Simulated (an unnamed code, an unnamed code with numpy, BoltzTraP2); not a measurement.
# Strain and the band edges of GaN

Aim: how do the band edges of GaN move and split under small strains? The cell was relaxed beforehand at this level; its volume lies 3.4 % under that of the starting entry.

Calculated with the unnamed code; DFT LDA, scalar-relativistic, plane waves, PAW.

Report form: the programs' logs are mostly left out.

## 1. The structure

Symmetry: F-43m, No. 216, cubic system. Conventional cell: a = 4.455 Å, b = 4.455 Å, c = 4.455 Å, α = 90.00°, β = 90.00°, γ = 90.00°. Nearest to Ga lie 4 N at 1.93 Å. Nearest to N lie 4 Ga at 1.93 Å. Farther neighbours and most contacts between anions are not listed.

## 2. Tighter thresholds

The runs that follow take small differences, which need a base closer to rest than an ordinary relaxation gives.

Input file input.yaml:

```yaml
crystal:
  lattice:
    - [0.0, 2.2277008339, 2.2277008339]
    - [2.2277008339, 0.0, 2.2277008339]
    - [2.2277008339, 2.2277008339, 0.0]
  atoms:
    - { symbol: Ga, position: [0.0, 0.0, 0.0] }
    - { symbol: "N", position: [0.25, 0.25, 0.25] }
kpoints:
  mp_grid: { grid: [10, 10, 10] }
hamiltonian:
  xc: lda
scf:
  occupations: { method: fixed }
output:
  forces: true
  stress: true
  eigenvalues: true
  write_density: true
  write_potential: true
  elf: true
  volumetric_format: npy
relax:
  adjacent_minimum: "off"
  f_tol: 0.001
  max_steps: 60
  cell: { stress_tol: 0.01 }
```

On the command line:

```console
$ dft run input.yaml --threads 2 --pin off --max-ram 5120MiB --backend cpu --events-out ev --progress --plain --runs-dir out
```

Wall time 2.2 s (2 threads of Arm Neoverse V1, shared host); peak memory 0.29 GiB; 4.2 s of CPU time.

Little changed from the start: no atom moved by 0.005 Å and no cell edge by 0.1 %.

This step gave:

- free energy: -4082.0835 eV
- pressure: -0.003241 GPa
- energy per atom: -2041.0417 eV
- volume per atom: 11.06 Å³
- VBM k: 0, 0, 0
- CBM k: 0, 0, 0
- gap on the ground-state mesh: 1.955 eV
- direct gap on the ground-state mesh: 1.955 eV

## 3. Curvature at the band edges

The curvature is taken from levels at small steps around each extremum, in 13 directions and at two step lengths.

input.yaml, the sections that differ from step 2:

```yaml
scf:
  occupations: { method: gaussian, width: 0.01 }
  n_extra_bands: 8
output:
  eigenvalues: true
  eigenstates:
    kpoints:
      - [0.0, 0.0, 0.0]
      - [0.0, 0.002836397, 0.002836397]
      - [0.002836397, 0.0, 0.002836397]
      - [0.002836397, 0.002836397, 0.0]
      - [0.002005635, 0.002005635, 0.004011271]
      - [-0.002005635, 0.002005635, 0.0]
      - [0.002005635, 0.004011271, 0.002005635]
      - [-0.002005635, 0.0, 0.002005635]
      [... 98 more points cut here ...]
checkpoint:
  read: start.run
  write: ck
  compress: false
  write_wavefunctions: false
  write_every: 100000
# crystal, kpoints, hamiltonian: as in step 2
# relax: removed
```

It took 2.7 s on 2 threads; peak memory 0.27 GiB.

Numbers from this step:

* gap: 1.955 eV
* least direct gap at the extrema: 1.955 eV

Principal masses from central differences at 0.008 and 0.03 1/Å; none where several bands meet, where no mass tensor could be fitted or where the gap at the point is too small for a parabola. Band extrema:

| band | point | k1 | k2 | k3 | valleys in the zone | degeneracy | E - E_VBM (eV) | direct gap there (eV) | m1 (m_e) | m2 (m_e) | m3 (m_e) | DOS mass of one valley (m_e) | conductivity mass (m_e) | non-parabolicity (1/eV) |
| --- | --- | --- | --- | --- | --- | --- | --- | --- | --- | --- | --- | --- | --- | --- |
| conduction | Γ | 0 | 0 | 0 | 1 | 1 | 1.955 | 1.955 | 0.177 | 0.177 | 0.177 | 0.177 | 0.177 | - |
| valence | Γ | 0 | 0 | 0 | 1 | 3 | 0 | 1.955 | - | - | - | - | - | - |

The refined gap is 1.955 eV, within a few meV of the value on the ground-state mesh. The valence top is threefold here, which spin–orbit coupling would split.

## 4. Strained cell: uniform, +0.5 %

Uniform scaling of the cell gives the volume potentials and the stiffness against it.

The cell differs from the one that the last finished run ended in (a 3.150 → 3.166 Å, b 3.150 → 3.166 Å, c 3.150 → 3.166 Å).

Input file input.yaml:

```yaml
crystal:
  lattice:
    - [0.0, 2.2388393381, 2.2388393381]
    - [2.2388393381, 0.0, 2.2388393381]
    - [2.2388393381, 2.2388393381, 0.0]
  atoms:
    - { symbol: Ga, position: [0.0, 0.0, 0.0] }
    - { symbol: "N", position: [0.25, 0.25, 0.25] }
kpoints:
  mp_grid: { grid: [8, 8, 8] }
hamiltonian:
  xc: lda
scf:
  occupations: { method: gaussian, width: 0.01 }
  n_extra_bands: 8
output:
  forces: true
  stress: true
  eigenvalues: true
  eigenstates: { kpoints: [[0.0, 0.0, 0.0], [0.0, 0.0, 0.0]] }
  write_potential: true
  volumetric_format: npy
```

Wall time 1.1 s (2 threads); peak memory 0.27 GiB; 1.9 s of CPU time.

From the run's Fermi level; bands 1 to 9 are filled. Levels at the listed points:

| k1 | k2 | k3 | band 7 (eV) | band 8 (eV) | band 9 (eV) | band 10 (eV) | band 11 (eV) | band 12 (eV) |
| --- | --- | --- | --- | --- | --- | --- | --- | --- |
| 0 | 0 | 0 | -0.9285 | -0.9285 | -0.9285 | 0.9284 | 9.309 | 9.309 |
| 0 | 0 | 0 | -0.9285 | -0.9285 | -0.9285 | 0.9284 | 9.309 | 9.309 |

The pressure is -2.95 GPa.

The run ends at a pressure of -2.95 GPa.

## 5. Strained cell: uniform, -0.5 %

The opposite sign, so that central differences cancel the even orders.

The cell differs from the one that the last finished run ended in (a 3.166 → 3.135 Å, b 3.166 → 3.135 Å, c 3.166 → 3.135 Å).

input.yaml, the sections that differ from step 4:

```yaml
crystal:
  lattice:
    - [0.0, 2.2165623297, 2.2165623297]
    - [2.2165623297, 0.0, 2.2165623297]
    - [2.2165623297, 2.2165623297, 0.0]
  atoms:
    - { symbol: Ga, position: [0.0, 0.0, 0.0] }
    - { symbol: "N", position: [0.25, 0.25, 0.25] }
# kpoints, hamiltonian, scf, output: as in step 4
```

Run time: 1 s. Hardware: 2 threads; peak memory 0.27 GiB; 1.8 s of CPU time.

From the run's Fermi level; bands 1 to 9 are filled. Levels at the listed points:

| k1 | k2 | k3 | band 7 (eV) | band 8 (eV) | band 9 (eV) | band 10 (eV) | band 11 (eV) | band 12 (eV) |
| --- | --- | --- | --- | --- | --- | --- | --- | --- |
| 0 | 0 | 0 | -1.026 | -1.026 | -1.026 | 1.026 | 9.4 | 9.4 |
| 0 | 0 | 0 | -1.026 | -1.026 | -1.026 | 1.026 | 9.4 | 9.4 |

The pressure is 3.13 GPa.

The run ends at a pressure of 3.13 GPa.

## 6. Strained cell: along z, +0.5 %

A stretch along z lowers the symmetry: it can split degenerate edges and shift valleys on the z axis against those on x and y.

The cell differs from the one that the last finished run ended in (a 3.135 → 3.158 Å, b 3.135 → 3.158 Å, c 3.135 → 3.150 Å).

input.yaml, the sections that differ from step 5:

```yaml
crystal:
  lattice:
    - [0.0, 2.2277008339, 2.2388393381]
    - [2.2277008339, 0.0, 2.2388393381]
    - [2.2277008339, 2.2277008339, 0.0]
  atoms:
    - { symbol: Ga, position: [0.0, 0.0, 0.0] }
    - { symbol: "N", position: [0.25, 0.25, 0.25] }
# kpoints, hamiltonian, scf, output: as in step 5
```

Run time: 1.6 s. Hardware: 2 threads; peak memory 0.29 GiB.

From the run's Fermi level; bands 1 to 9 are filled. Levels at the listed points:

| k1 | k2 | k3 | band 7 (eV) | band 8 (eV) | band 9 (eV) | band 10 (eV) | band 11 (eV) | band 12 (eV) |
| --- | --- | --- | --- | --- | --- | --- | --- | --- |
| 0 | 0 | 0 | -0.981 | -0.957 | -0.957 | 0.957 | 9.331 | 9.331 |
| 0 | 0 | 0 | -0.981 | -0.957 | -0.957 | 0.957 | 9.331 | 9.331 |

At this level the gap is 1.91 eV on the k-mesh of the self-consistent run, which can miss the band edges.

## 7. Strained cell: along z, -0.5 %

The same strain reversed: the difference of the two runs gives the linear term.

The cell differs from the one that the last finished run ended in (a 3.158 → 3.143 Å, b 3.158 → 3.143 Å, γ 59.8 → 60.2°).

input.yaml, as its differences from that of step 6:

```diff
@@ -2,4 +2,4 @@
   lattice:
-    - [0.0, 2.2277008339, 2.2388393381]
-    - [2.2277008339, 0.0, 2.2388393381]
+    - [0.0, 2.2277008339, 2.2165623297]
+    - [2.2277008339, 0.0, 2.2165623297]
     - [2.2277008339, 2.2277008339, 0.0]
```

Wall time 1.6 s (2 threads); peak memory 0.29 GiB.

From the run's Fermi level; bands 1 to 9 are filled. Levels at the listed points:

| k1 | k2 | k3 | band 7 (eV) | band 8 (eV) | band 9 (eV) | band 10 (eV) | band 11 (eV) | band 12 (eV) |
| --- | --- | --- | --- | --- | --- | --- | --- | --- |
| 0 | 0 | 0 | -1.01 | -1.01 | -0.9858 | 0.9858 | 9.353 | 9.366 |
| 0 | 0 | 0 | -1.01 | -1.01 | -0.9858 | 0.9858 | 9.353 | 9.366 |

The run ends at a pressure of 1.01 GPa.

## 8. Strained cell: shear along [111], +0.5 %

A shear along [111] gives the trigonal potential and C44. The ions follow it, since the sublattices can shift against each other.

The cell differs from the one that the last finished run ended in (a 3.143 → 3.166 Å, b 3.143 → 3.166 Å, c 3.150 → 3.166 Å, α 59.9 → 59.3°, β 59.9 → 59.3°, γ 60.2 → 59.3°).

input.yaml, the sections that differ from step 7:

```yaml
crystal:
  lattice:
    - [0.0222770083, 2.2388393381, 2.2388393381]
    - [2.2388393381, 0.0222770083, 2.2388393381]
    - [2.2388393381, 2.2388393381, 0.0222770083]
  atoms:
    - { symbol: Ga, position: [0.0, 0.0, 0.0] }
    - { symbol: "N", position: [0.25, 0.25, 0.25] }
relax:
  adjacent_minimum: "off"
  f_tol: 0.002
  max_steps: 30
# kpoints, hamiltonian, scf, output: as in step 7
```

Elapsed: 5.8 s, on 2 threads; peak memory 0.3 GiB; 11 s of CPU time.

From the run's Fermi level; bands 1 to 9 are filled. Levels at the listed points:

| k1 | k2 | k3 | band 7 (eV) | band 8 (eV) | band 9 (eV) | band 10 (eV) | band 11 (eV) | band 12 (eV) |
| --- | --- | --- | --- | --- | --- | --- | --- | --- |
| 0 | 0 | 0 | -1.063 | -0.957 | -0.957 | 0.9569 | 9.118 | 9.457 |
| 0 | 0 | 0 | -1.063 | -0.957 | -0.957 | 0.9569 | 9.118 | 9.457 |

The relaxation ends 0.4 meV an atom lower, with a largest force component of 6.8e-5 eV/Å.

## 9. Strained cell: shear along [111], -0.5 %

The cell differs from the one that the last finished run ended in (a 3.166 → 3.135 Å, b 3.166 → 3.135 Å, c 3.166 → 3.135 Å, α 59.3 → 60.7°, β 59.3 → 60.7°, γ 59.3 → 60.7°).

input.yaml, the sections that differ from step 8:

```yaml
crystal:
  lattice:
    - [-0.0222770083, 2.2165623297, 2.2165623297]
    - [2.2165623297, -0.0222770083, 2.2165623297]
    - [2.2165623297, 2.2165623297, -0.0222770083]
  atoms:
    - { symbol: Ga, position: [0.0, 0.0, 0.0] }
    - { symbol: "N", position: [0.25, 0.25, 0.25] }
# kpoints, hamiltonian, scf, output, relax: as in step 8
```

Run time: 6.1 s. Hardware: 2 threads; peak memory 0.3 GiB.

From the run's Fermi level; bands 1 to 9 are filled. Levels at the listed points:

| k1 | k2 | k3 | band 7 (eV) | band 8 (eV) | band 9 (eV) | band 10 (eV) | band 11 (eV) | band 12 (eV) |
| --- | --- | --- | --- | --- | --- | --- | --- | --- |
| 0 | 0 | 0 | -1.041 | -1.041 | -0.9414 | 0.9414 | 9.21 | 9.21 |
| 0 | 0 | 0 | -1.041 | -1.041 | -0.9414 | 0.9414 | 9.21 | 9.21 |

The relaxation ends 0.5 meV an atom lower, with a largest force component of 0.0018 eV/Å.

## 10. Deformation potentials

Levels of different cells share no zero. Differences between bands need none; single edges are taken against the potential at the nuclei.

This step: DFT LDA, scalar-relativistic, plane waves, PAW (unnamed code with numpy post-processing).

Numbers from this step:

```yaml
bulk_modulus: 202.7 GPa
conduction_volume_potential: -6.723 eV, from the electrostatic potential at the nuclei
valence_volume_potential: -0.186 eV, from the electrostatic potential at the nuclei
c11: 290.1 GPa
c12: 159.2 GPa
c44: 161.9 GPa
shear_deformation_potential_b: -1.593 eV (Bir-Pikus, valence band at Γ)
shear_deformation_potential_d: -3.954 eV (Bir-Pikus, valence band at Γ)
volume_deformation_potential_of_the_gap: -6.537 eV, dE_gap/dlnV
pressure_coefficient_of_the_gap: 32.3 meV/GPa
```

Central differences at +-0.005; hydro per unit volume strain; trig: xy = yz = xz; mean over a degenerate set; potential at the nuclei: smooth potential under a Gaussian of 0.2 Å, mean over atoms; neither reference gives absolute potentials. Deformation, by row:

| strain | band | point | kx (Å⁻¹) | ky (Å⁻¹) | kz (Å⁻¹) | dE/d(strain), from the electrostatic potential at the nuclei (eV) | the same from the deepest semicore band (eV) | lowest branch less the mean (eV) | highest branch less the mean (eV) |
| --- | --- | --- | --- | --- | --- | --- | --- | --- | --- |
| hydro | conduction | Γ | 0 | 0 | 0 | -6.723 | - | - | - |
| hydro | valence | Γ | 0 | 0 | 0 | -0.186 | - | 0 | 0 |
| zz | conduction | Γ | 0 | 0 | 0 | -6.721 | - | - | - |
| zz | valence | Γ | 0 | 0 | 0 | -0.183 | - | -3.186 | 1.593 |
| trig | conduction | Γ | 0 | 0 | 0 | -0.034 | - | - | - |
| trig | valence | Γ | 0 | 0 | 0 | -0.073 | - | -13.7 | 6.849 |

One per cent more volume, by uniform scaling, moves the gap of 1.96 eV by -65 meV.

## 11. Results

```
bulk modulus                            : 202.7 GPa
conduction volume potential             : -6.723 eV, from the electrostatic potential at the nuclei
valence volume potential                : -0.186 eV, from the electrostatic potential at the nuclei
C11                                     : 290.1 GPa
C12                                     : 159.2 GPa
C44                                     : 161.9 GPa
shear deformation potential b           : -1.593 eV (Bir-Pikus, valence band at Γ)
shear deformation potential d           : -3.954 eV (Bir-Pikus, valence band at Γ)
volume deformation potential of the gap : -6.537 eV, dE_gap/dlnV
pressure coefficient of the gap         : 32.3 meV/GPa
```

In words: The gap changes by -6.54 eV per unit of uniform volume strain, and by 32 meV per GPa of hydrostatic pressure. Uniform shrinking of the cell opens the gap. Differences between bands need no reference. Shifts of a single edge depend on the reference, and the one used here is not absolute. Spin–orbit coupling is left out, which can shift and split bands of the heavier elements.

[Launcher and loader lines and one remark on files are left out of these logs.]

[Logs are printed without paths, hosts, clocks, repeated set-up lines and the standing remarks that a program may print on its own settings, such as how far it seeks lower states.]

[Hosts, paths, dates, database ids (printed as entryN), source tags and the programs' standing remarks are cut or masked in the printed files.]
